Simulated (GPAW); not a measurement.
Entries from a set of simulations; values are calculated unless marked as measured.

How the form of the self-energy moves the gap of MgSe (Fm-3m). The structure is cubic, space group Fm-3m (No. 225). Conventional cell: a = 5.451 Å, b = 5.451 Å, c = 5.451 Å, α = 90.00°, β = 90.00°, γ = 90.00°. Nearest to Mg lie 6 Se at 2.73 Å. Nearest to Se lie 6 Mg at 2.73 Å. Farther neighbours and most contacts between anions are not listed. The calculation used DFT, PBE, plane waves, PAW (and 1 further level or step) in GPAW 26.7.0, with cutoff 450 eV, GPAW PAW setups 1.2.1 data release, 4×4×4 k-mesh, nbands 138 in one of its runs. The G0W0, Godby-Needs plasmon pole is 2.921 eV and the G0W0, full frequency, Hilbert transform is 2.935 eV. The G0W0, multipole is 2.914 eV and the known limits are not at the basis limit; no spin-orbit coupling; coarse k mesh. It took 4 runs, 91 s in all on 4 MPI ranks of Arm Neoverse V2, shared host (the runs of this entry). G0W0, full frequency, Hilbert transform: +0.014 eV against G0W0, Godby-Needs plasmon pole. G0W0, multipole: −0.007 eV against G0W0, Godby-Needs plasmon pole. The database entry behind the starting cell differs from later determinations by our own check (0.1 to 0.3 % short, probably kX units). The cell and positions come from the Crystallography Open Database and are kept as given unless a step says otherwise. Limits: no spin-orbit coupling. Bands and cutoff are finite, so the gap is not at the basis limit. The miss can reach some tenths of an eV and take either sign; the mesh is an error of its own. The 4×4×4 mesh is coarse for this cell, which bears on the long-range parts of exchange and screening.

```xyz
2
Lattice="0.0000 2.7255 2.7255 2.7255 0.0000 2.7255 2.7255 2.7255 0.0000" Properties=species:S:1:pos:R:3 pbc="T T T"
Mg    0.0000    0.0000    0.0000
Se    2.7255    2.7255    2.7255
```

[Paths, hosts, dates, memory and timing lines, banners, echoed tables and standing remarks are left out of the program output.]

[Logs are printed without paths, hosts, clocks, repeated set-up lines and the standing remarks that a program may print on its own settings, such as how far it seeks lower states.]

[Runs of the session that timed out or met a known fault of the program may be left out.]

[Hosts, paths, dates, database ids (printed as entryN), source tags and the programs' standing remarks are cut or masked in the printed files.]
